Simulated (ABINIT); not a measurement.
Planning a run of ABINIT 10.8.3 on TlBr (Pm-3m). The input:

```
acell 3*1.0 Angstrom
rprim 
  3.980000000000 0.000000000000 0.000000000000
  0.000000000000 3.980000000000 0.000000000000
  0.000000000000 0.000000000000 3.980000000000
ntypat 2
znucl 81 35
natom 2
typat 1 2
xred 
  0.000000000000 0.000000000000 0.000000000000
  0.500000000000 0.500000000000 0.500000000000
pp_dirpath "pseudos"
pseudos "Tl.upf, Br.upf"
ecut 34
ngkpt 6 6 6
nshiftk 1
shiftk 0.11 0.21 0.31
kptopt 3
chksymbreak 0
istwfk *1
occopt 1
irdwfk 1
optdriver 99
bs_calctype 1
mbpt_sciss 1.653 eV
bs_loband 16
nband 22
bs_exchange_term 1
bs_coulomb_term 21
bs_coupling 0
bs_algorithm 2
bs_freq_mesh 0 10 0.1 eV
zcut 0.15 eV
ecuteps 3
ecutwfn 17
inclvkb 2
mdf_epsinf 6
irdden 1
bs_haydock_niter 300
bs_haydock_tol -0.02 0
indata_prefix "in"
outdata_prefix "out"
tmpdata_prefix "tmp"
```

```sh
OMP_NUM_THREADS=1 mpirun -n 8 abinit run.abi > log
```

**Question.** Estimate wall time and host memory on 8 MPI ranks of AMD EPYC 7B13 (Zen 3), shared host.

It took 41 s; on shared hardware allow 20 s to 82 s. Peak host memory was 3.1 GiB.

The kernel grows as the square of the matrix size, and full diagonalisation as its cube.

[Paths, hosts, dates, memory and timing lines, banners, echoed tables and standing remarks are left out of the program output.]

[Logs are printed without paths, hosts, clocks, repeated set-up lines and the standing remarks that a program may print on its own settings, such as how far it seeks lower states.]

[Runs of the session that timed out or met a known fault of the program may be left out.]

[Hosts, paths, dates, database ids (printed as entryN), source tags and the programs' standing remarks are cut or masked in the printed files.]

[G0W0 gaps are taken among the corrected bands and points alone; a level outside them can change the order at an edge.]

[Where the unnamed code stands beside ABINIT at settings called matched, ABINIT's density can come from a denser mesh and the files from another edition; pairs whose starting gaps differed by over 0.03 eV were left out, so agreement reads better than it is.]
